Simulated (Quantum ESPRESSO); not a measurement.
# Carriers in HfO2

Wanted: the gap, valleys, effective masses and constant-relaxation-time transport of HfO2.

Calculated with Quantum ESPRESSO 7.5; DFT LDA, scalar-relativistic, plane waves, PseudoDojo norm-conserving pseudopotentials.

## Step 1: Set-up

It takes space group Fm-3m (No. 225, cubic). The conventional cell has a = 5.115 Å, b = 5.115 Å, c = 5.115 Å, α = 90.00°, β = 90.00°, γ = 90.00°. Nearest to Hf lie 8 O at 2.21 Å. O has 4 Hf at 2.21 Å nearest. Farther neighbours and most contacts between anions are not listed.

## Step 2: A first look on a coarse mesh

A cheap first run: it tells metal from semiconductor and sets the mesh and the occupations of what follows.

File probe.in:

```
 &control
    calculation='scf',
    prefix='x',
    outdir='./tmp',
    pseudo_dir='./pseudo',
    tprnfor=.true.,
    tstress=.true.,
    verbosity='high',
 /
 &system
    ibrav=0,
    nat=3,
    ntyp=2,
    ecutwfc=84.0,
    occupations='smearing',
    smearing='gaussian',
    degauss=0.01,
 /
 &electrons
    conv_thr=1.0d-07,
    mixing_beta=0.7,
    electron_maxstep=100,
 /
ATOMIC_SPECIES
 Hf    178.4900  Hf.upf
 O      15.9990  O.upf
CELL_PARAMETERS angstrom
     0.000000000    2.557500000    2.557500000
     2.557500000    0.000000000    2.557500000
     2.557500000    2.557500000    0.000000000
ATOMIC_POSITIONS crystal
 Hf     0.000000000   0.000000000   0.000000000
 O      0.250000000   0.250000000   0.250000000
 O      0.750000000   0.750000000   0.750000000
K_POINTS automatic
 6 6 6 0 0 0
```

The run is started by

```console
OMP_NUM_THREADS=1 mpirun -n 4 pw.x -nk 4 -in probe.in > probe.out
```

What it wrote:

```text
Program PWSCF v.7.5

     This program is part of the open-source Quantum ESPRESSO suite
     for quantum simulation of materials; please cite
         "P. Giannozzi et al., J. Phys.:Condens. Matter 21 395502 (2009);
         "P. Giannozzi et al., J. Phys.:Condens. Matter 29 465901 (2017);
         "P. Giannozzi et al., J. Chem. Phys. 152 154105 (2020);
     in publications or presentations arising from this work. More details at

     Message from routine setup:
     using ibrav=0 with symmetry is DISCOURAGED, use correct ibrav instead

     G-vector sticks info
     --------------------
     sticks:   dense  smooth     PW     G-vecs:    dense   smooth      PW
     Sum        1069    1069    313                23505    23505    3767

     Using Slab Decomposition

     bravais-lattice index     =            0
     lattice parameter (alat)  =       6.8349  a.u.
     unit-cell volume          =     225.7738 (a.u.)^3
     number of atoms/cell      =            3
     number of atomic types    =            2
     number of electrons       =        24.00
     number of Kohn-Sham states=           16
     kinetic-energy cutoff     =      84.0000  Ry
     charge density cutoff     =     336.0000  Ry
     scf convergence threshold =      1.0E-07
     mixing beta               =       0.7000
     number of iterations used =            8  plain     mixing
     Exchange-correlation= SLA  PW   NOGX NOGC
                           (   1   4   0   0   0   0   0)

     celldm(1)=   6.834858  celldm(2)=   0.000000  celldm(3)=   0.000000
     celldm(4)=   0.000000  celldm(5)=   0.000000  celldm(6)=   0.000000

     crystal axes: (cart. coord. in units of alat)
               a(1) = (   0.000000   0.707107   0.707107 )
               a(2) = (   0.707107   0.000000   0.707107 )
               a(3) = (   0.707107   0.707107   0.000000 )

     reciprocal axes: (cart. coord. in units 2 pi/alat)
               b(1) = ( -0.707107  0.707107  0.707107 )
               b(2) = (  0.707107 -0.707107  0.707107 )
               b(3) = (  0.707107  0.707107 -0.707107 )

     PseudoPot. # 1 for Hf read from file:
     ./pseudo/Hf.upf
     Pseudo is Norm-conserving + core correction, Zval = 12.0
     Using radial grid of 1618 points,  8 beta functions with:
                l(1) =   0
                l(2) =   0
                l(3) =   1
                l(4) =   1
                l(5) =   2
                l(6) =   2
                l(7) =   3
                l(8) =   3

     PseudoPot. # 2 for O  read from file:
     ./pseudo/O.upf
     Pseudo is Norm-conserving + core correction, Zval =  6.0
     Using radial grid of  926 points,  5 beta functions with:
                l(1) =   0
                l(2) =   0
                l(3) =   1
                l(4) =   1
                l(5) =   2

     atomic species   valence    mass     pseudopotential
     Hf               12.00   178.49000     Hf( 1.00)
     O                 6.00    15.99900     O ( 1.00)

     48 Sym. Ops., with inversion, found

                                    s                        frac. trans.

      isym =  1     identity

 cryst.   s( 1) = (     1          0          0      )
                  (     0          1          0      )
                  (     0          0          1      )

 cart.    s( 1) = (  1.0000000 -0.0000000  0.0000000 )
                  ( -0.0000000  1.0000000  0.0000000 )
                  ( -0.0000000  0.0000000  1.0000000 )

      isym =  2     180 deg rotation - cart. axis [0,0,1]

 cryst.   s( 2) = (     0          1         -1      )
                  (     1          0         -1      )
                  (     0          0         -1      )

 cart.    s( 2) = ( -1.0000000  0.0000000  0.0000000 )
                  (  0.0000000 -1.0000000  0.0000000 )
                  (  0.0000000 -0.0000000  1.0000000 )

      isym =  3     180 deg rotation - cart. axis [0,1,0]

 cryst.   s( 3) = (     0         -1          1      )
                  (     0         -1          0      )
                  (     1         -1          0      )

 cart.    s( 3) = ( -1.0000000 -0.0000000 -0.0000000 )
                  (  0.0000000  1.0000000 -0.0000000 )
                  (  0.0000000  0.0000000 -1.0000000 )

      isym =  4     180 deg rotation - cart. axis [1,0,0]

 cryst.   s( 4) = (    -1          0          0      )
                  (    -1          0          1      )
                  (    -1          1          0      )

 cart.    s( 4) = (  1.0000000  0.0000000 -0.0000000 )
                  ( -0.0000000 -1.0000000 -0.0000000 )
                  ( -0.0000000 -0.0000000 -1.0000000 )

      isym =  5     180 deg rotation - cart. axis [1,1,0]

 cryst.   s( 5) = (    -1          0          1      )
[...]
cart.    s( 5) = ( -0.0000000  1.0000000 -0.0000000 )
[...]
isym =  6     180 deg rotation - cart. axis [1,-1,0]

 cryst.   s( 6) = (     0         -1          0      )
[...]
cart.    s( 6) = (  0.0000000 -1.0000000 -0.0000000 )
[...]
isym =  7      90 deg rotation - cart. axis [0,0,-1]

 cryst.   s( 7) = (     0          1          0      )
[...]
cart.    s( 7) = (  0.0000000  1.0000000  0.0000000 )
[...]
isym =  8      90 deg rotation - cart. axis [0,0,1]

 cryst.   s( 8) = (     1          0         -1      )
[...]
cart.    s( 8) = ( -0.0000000 -1.0000000  0.0000000 )
[...]
isym =  9     180 deg rotation - cart. axis [1,0,1]

 cryst.   s( 9) = (    -1          1          0      )
[...]
cart.    s( 9) = (  0.0000000  0.0000000  1.0000000 )
[...]
isym = 10     180 deg rotation - cart. axis [-1,0,1]

 cryst.   s(10) = (     0          0         -1      )
[...]
cart.    s(10) = ( -0.0000000  0.0000000 -1.0000000 )
[...]
isym = 11      90 deg rotation - cart. axis [0,1,0]

 cryst.   s(11) = (     0          0          1      )
[...]
cart.    s(11) = ( -0.0000000 -0.0000000  1.0000000 )
[...]
isym = 12      90 deg rotation - cart. axis [0,-1,0]

 cryst.   s(12) = (     1         -1          0      )
[...]
cart.    s(12) = (  0.0000000 -0.0000000 -1.0000000 )
[...]
isym = 13     180 deg rotation - cart. axis [0,1,1]

 cryst.   s(13) = (     1          0          0      )
[...]
cart.    s(13) = ( -1.0000000  0.0000000 -0.0000000 )
[...]
occupation numbers
     1.0000   1.0000   1.0000   1.0000   1.0000   1.0000   1.0000   1.0000
     1.0000   1.0000   1.0000   1.0000   0.0000   0.0000   0.0000   0.0000

          k =-0.3536-0.3536 0.3536 (  2938 PWs)   bands (ev):

   -49.6474 -18.5278 -18.1843 -18.1843  -5.5146  -4.4574   7.2848   7.2848
     8.4630   8.8246   9.7023   9.7023  15.9080  15.9080  18.2573  20.5695

     occupation numbers
     1.0000   1.0000   1.0000   1.0000   1.0000   1.0000   1.0000   1.0000
     1.0000   1.0000   1.0000   1.0000   0.0000   0.0000   0.0000   0.0000

          k = 0.2357 0.0000-0.0000 (  2922 PWs)   bands (ev):

[...]
occupation numbers
[...]
k = 0.3536 0.1179-0.1179 (  2933 PWs)   bands (ev):

[...]
occupation numbers
[...]
k =-0.2357-0.4714 0.4714 (  2937 PWs)   bands (ev):

[...]
occupation numbers
[...]
k =-0.1179-0.3536 0.3536 (  2936 PWs)   bands (ev):

[...]
occupation numbers
[...]
k = 0.0000-0.2357 0.2357 (  2918 PWs)   bands (ev):

[...]
occupation numbers
[...]
k = 0.4714 0.0000-0.0000 (  2918 PWs)   bands (ev):

[...]
occupation numbers
[...]
k =-0.1179-0.5893 0.5893 (  2937 PWs)   bands (ev):

[...]
occupation numbers
[...]
k =-0.0000-0.4714 0.4714 (  2950 PWs)   bands (ev):

[...]
occupation numbers
[...]
k =-0.7071 0.0000 0.0000 (  2954 PWs)   bands (ev):

[...]
occupation numbers
[...]
k =-0.2357-0.4714 0.7071 (  2938 PWs)   bands (ev):

[...]
occupation numbers
[...]
k =-0.1179-0.3536 0.5893 (  2944 PWs)   bands (ev):

   -49.6444 -18.4426 -18.3493 -18.2277  -4.9947  -4.7275   6.6104   6.6627
     8.4317   9.1494  10.2829  10.7544  15.9622  16.3891  18.3123  18.8745

     occupation numbers
     1.0000   1.0000   1.0000   1.0000   1.0000   1.0000   1.0000   1.0000
     1.0000   1.0000   1.0000   1.0000   0.0000   0.0000   0.0000   0.0000

          k =-0.7071 0.2357 0.0000 (  2954 PWs)   bands (ev):

   -49.6434 -18.4759 -18.3279 -18.2532  -4.9050  -4.7265   5.7107   7.1676
     8.5243   9.4730  10.0934  11.3664  15.7481  16.6243  18.0900  18.7414

     occupation numbers
     1.0000   1.0000   1.0000   1.0000   1.0000   1.0000   1.0000   1.0000
     1.0000   1.0000   1.0000   1.0000   0.0000   0.0000   0.0000   0.0000

     the Fermi energy is    13.6937 ev

!    total energy              =    -179.40501255 Ry
     estimated scf accuracy    <       0.00000007 Ry
     smearing contrib. (-TS)   =      -0.00000000 Ry
     internal energy E=F+TS    =    -179.40501255 Ry

     The total energy is F=E-TS. E is the sum of the following terms:
     one-electron contribution =     -27.97618890 Ry
     hartree contribution      =      27.87869765 Ry
     xc contribution           =     -44.84079507 Ry
     ewald contribution        =    -134.46672623 Ry

     convergence has been achieved in  11 iterations

     Forces acting on atoms (cartesian axes, Ry/au):

     atom    1 type  1   force =    -0.00000000   -0.00000000   -0.00000000
     atom    2 type  2   force =     0.00000000    0.00000000   -0.00000000
     atom    3 type  2   force =     0.00000000   -0.00000000   -0.00000000
     The non-local contrib.  to forces
     atom    1 type  1   force =     0.00000000    0.00000000   -0.00000000
     atom    2 type  2   force =    -0.00000000   -0.00000000    0.00000000
     atom    3 type  2   force =    -0.00000000   -0.00000000    0.00000000
     The ionic contribution  to forces
     atom    1 type  1   force =    -0.00000000   -0.00000000   -0.00000000
     atom    2 type  2   force =     0.00000000    0.00000000    0.00000000
     atom    3 type  2   force =    -0.00000000    0.00000000   -0.00000000
     The local contribution  to forces
     atom    1 type  1   force =     0.00000000    0.00000000    0.00000000
     atom    2 type  2   force =     0.00000000    0.00000000    0.00000000
     atom    3 type  2   force =     0.00000000    0.00000000    0.00000000
     The core correction contribution to forces
     atom    1 type  1   force =     0.00000000    0.00000000    0.00000000
     atom    2 type  2   force =    -0.00000000   -0.00000000    0.00000000
     atom    3 type  2   force =    -0.00000000   -0.00000000    0.00000000
     The Hubbard contrib.    to forces
     atom    1 type  1   force =     0.00000000    0.00000000    0.00000000
     atom    2 type  2   force =     0.00000000    0.00000000    0.00000000
     atom    3 type  2   force =     0.00000000    0.00000000    0.00000000
     The SCF correction term to forces
     atom    1 type  1   force =    -0.00000000    0.00000000    0.00000000
     atom    2 type  2   force =     0.00000000   -0.00000000    0.00000000
     atom    3 type  2   force =     0.00000000    0.00000000   -0.00000000

     Total force =     0.000000     Total SCF correction =     0.000000

     Computing stress (Cartesian axis) and pressure

          total   stress  (Ry/bohr**3)                   (kbar)     P=     -220.76
  -0.00150069   0.00000000   0.00000000         -220.76        0.00        0.00
   0.00000000  -0.00150069   0.00000000            0.00     -220.76        0.00
   0.00000000   0.00000000  -0.00150069            0.00        0.00     -220.76

     kinetic stress (kbar)  31729.28      0.00      0.00
                                0.00  31729.28      0.00
                                0.00      0.00  31729.28

     local   stress (kbar)  -1446.90      0.00      0.00
                                0.00  -1446.90      0.00
                                0.00      0.00  -1446.90

     nonloc. stress (kbar)   -330.50     -0.00     -0.00
                               -0.00   -330.50      0.00
                                0.00      0.00   -330.50

     hartree stress (kbar)   6054.88      0.00      0.00
                                0.00   6054.88      0.00
                                0.00      0.00   6054.88

     exc-cor stress (kbar)   5098.08      0.00      0.00
                                0.00   5098.08      0.00
                                0.00      0.00   5098.08

     corecor stress (kbar) -12121.24     -0.00      0.00
                               -0.00 -12121.24      0.00
                                0.00      0.00 -12121.24

     ewald   stress (kbar) -29204.36      0.00      0.00
                                0.00 -29204.36      0.00
                                0.00      0.00 -29204.36

     hubbard stress (kbar)      0.00      0.00      0.00
                                0.00      0.00      0.00
                                0.00      0.00      0.00

     DFT-D   stress (kbar)      0.00      0.00      0.00
[...]
XDM     stress (kbar)      0.00      0.00      0.00
[...]
dft-nl  stress (kbar)      0.00      0.00      0.00
                                0.00      0.00      0.00
                                0.00      0.00      0.00

     TS-vdW  stress (kbar)      0.00      0.00      0.00
                                0.00      0.00      0.00
                                0.00      0.00      0.00

     MDB     stress (kbar)      0.00      0.00      0.00
                                0.00      0.00      0.00
                                0.00      0.00      0.00

     3D-RISM stress (kbar)      0.00      0.00      0.00
                                0.00      0.00      0.00
                                0.00      0.00      0.00

     Writing all to output data dir ./tmp/x.save/ :
     XML data file, charge density, pseudopotentials, collected wavefunctions

   JOB DONE.
```

Wall time 4.7 s (4 MPI ranks of Intel Xeon 6975P-C (Granite Rapids), shared host); peak memory 0.08 GiB; 18 s of CPU time.

A gap read on the k-mesh alone can miss the band edges.

This step gave:

| Property | Result |
| --- | --- |
| free energy | -2440.9295 eV |
| energy per atom | -813.6432 eV |
| volume per atom | 11.15 Å³ |
| pressure | -22.08 GPa |
| gap on the ground-state mesh | 3.559 eV |

The cell starts stretched (-22.1 GPa), and the mesh shows a gap of 3.56 eV.

(Continued in part 2 of 5.)

[Launcher and loader lines and one remark on files are left out of these logs.]

[Logs are printed without paths, hosts, clocks, repeated set-up lines and the standing remarks that a program may print on its own settings, such as how far it seeks lower states.]

[Hosts, paths, dates, database ids (printed as entryN), source tags and the programs' standing remarks are cut or masked in the printed files.]
